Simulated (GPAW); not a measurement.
Consider ZrCl (P-3m1).

```
Zr Cl
1.0
     3.34721    0.00000    0.00000
    -1.67361    2.89877    0.00000
     0.00000    0.00000    9.56815
Zr Cl
2 2
Cartesian
  0.0000 1.9325 3.5294
  1.6736 0.9663 6.0387
  0.0000 1.9325 7.8368
  1.6736 0.9663 1.7313
```

Absorber: atom 3, with 3 Zr at 2.64 Å (pyramidal, site symmetry 3m). Method: GPAW, LDA, excited-electron core hole (neutral cell), 16-atom cell with 6.7 Å between holes, 4×4×2 k points, dipole transitions, Gaussian full width 0.9 eV up to 4 eV, rising linearly to 3.5 eV at 25 eV.

Question: Where do the maxima of the Cl K edge fall?

Main maxima up to 24 eV above the zero (height): 1.0 eV (0.96), 2.4 eV (1.42), 5.6 eV (1.49), 8.1 eV (1.46) and 18.8 eV (1.19). A K edge sees empty p states; the first features are Cl p mixed into the empty d states of the Zr neighbours, and the broad ones above probably into the cations' higher empty bands. The total-energy difference is 2826.20 eV. One term is added: -17.80 eV, since the hole is spin-paired here and a spin-polarised one costs that much less in the free atom (computed apart). The photon energy is then 2808.40 eV. The functional leaves an error in such absolute values: in the free atom LDA prices this hole 9.7 eV below PBE (computed apart), and PBE is itself good to a few eV.

The Cl K spectrum (energy from the lowest empty level; intensity scaled to a mean of 1 over the first 20 eV; polarised curves are means over the symmetry-equivalent atoms):

```
E (eV)  isotropic  ε ⊥ c  ε ∥ c
  -2.0       0.00   0.00   0.00
  -1.0       0.00   0.00   0.00
   0.0       0.25   0.33   0.10
   1.0       0.96   1.08   0.72
   2.0       1.28   0.90   2.02
   3.0       1.20   1.24   1.13
   4.0       0.47   0.48   0.44
   5.0       1.11   0.88   1.56
   6.0       1.32   0.95   2.08
   7.0       1.05   1.11   0.92
   8.0       1.46   1.71   0.96
   9.0       1.31   1.71   0.52
  10.0       0.91   1.14   0.45
  11.0       0.71   0.79   0.55
  12.0       0.67   0.60   0.81
  13.0       0.72   0.60   0.95
  14.0       0.78   0.69   0.96
  15.0       0.87   0.81   1.00
  16.0       0.98   0.91   1.11
  17.0       1.07   0.98   1.24
  18.0       1.16   1.14   1.21
  19.0       1.19   1.27   1.04
  20.0       1.12   1.23   0.90
  21.0       1.03   1.10   0.90
  22.0       1.00   1.00   1.00
  23.0       1.01   0.98   1.07
  24.0       1.03   1.00   1.10
  25.0       1.06   1.03   1.13
  26.0       1.08   1.02   1.18
  27.0       1.07   0.99   1.22
  28.0       1.06   0.97   1.25
  29.0       1.04   0.94   1.23
  30.0       1.01   0.92   1.17
  31.0       0.96   0.91   1.07
  32.0       0.93   0.90   0.99
```

The unit cell's mesh shows no gap over 0.35 eV. That is right for a metallic compound; for a small-gap or correlated insulator it would be the fault of the functional or of the assumed magnetic order, and the hole would be screened too well. The mesh is coarse (0.33 Å⁻¹ between points), so small maxima may be mesh ripples. Lifetime broadening is put in by hand, and intensities beyond about 20 eV depend on it and on the partial waves. The structure is a computed Materials Project entry and may be a hypothetical form.

Measured cost of the runs behind these results (GPAW, LDA, ZrCl, cutoff 430 eV), all on 4 MPI ranks of Intel Xeon 6975P-C (Granite Rapids), shared host:

| run | atoms | k-mesh | spectrum's k-mesh | empty bands | core hole | wall time |
| --- | --- | --- | --- | --- | --- | --- |
| SCF | 4 | 9×9×3 | – | – | – | 38 s |
| core-level spectrum | 16 | 3×3×2 | 4×4×2 | 263 | XCH | 7.4 min |

[Banner, clock and machine lines of the logs are left out without a mark of their own.]

[Logs are printed without paths, hosts, clocks, repeated set-up lines and the standing remarks that a program may print on its own settings, such as how far it seeks lower states.]

[Hosts, paths, dates, database ids (printed as entryN), source tags and the programs' standing remarks are cut or masked in the printed files.]

[Lists of maxima count a maximum above −3 eV only where it reaches 4 % of the highest in the window and stands out from its surroundings by 2 % of it (1.5 % where it reaches 55 %); shoulders and weaker maxima are passed over, and of the rest the first, up to two pre-edge ones and the few strongest are named.]
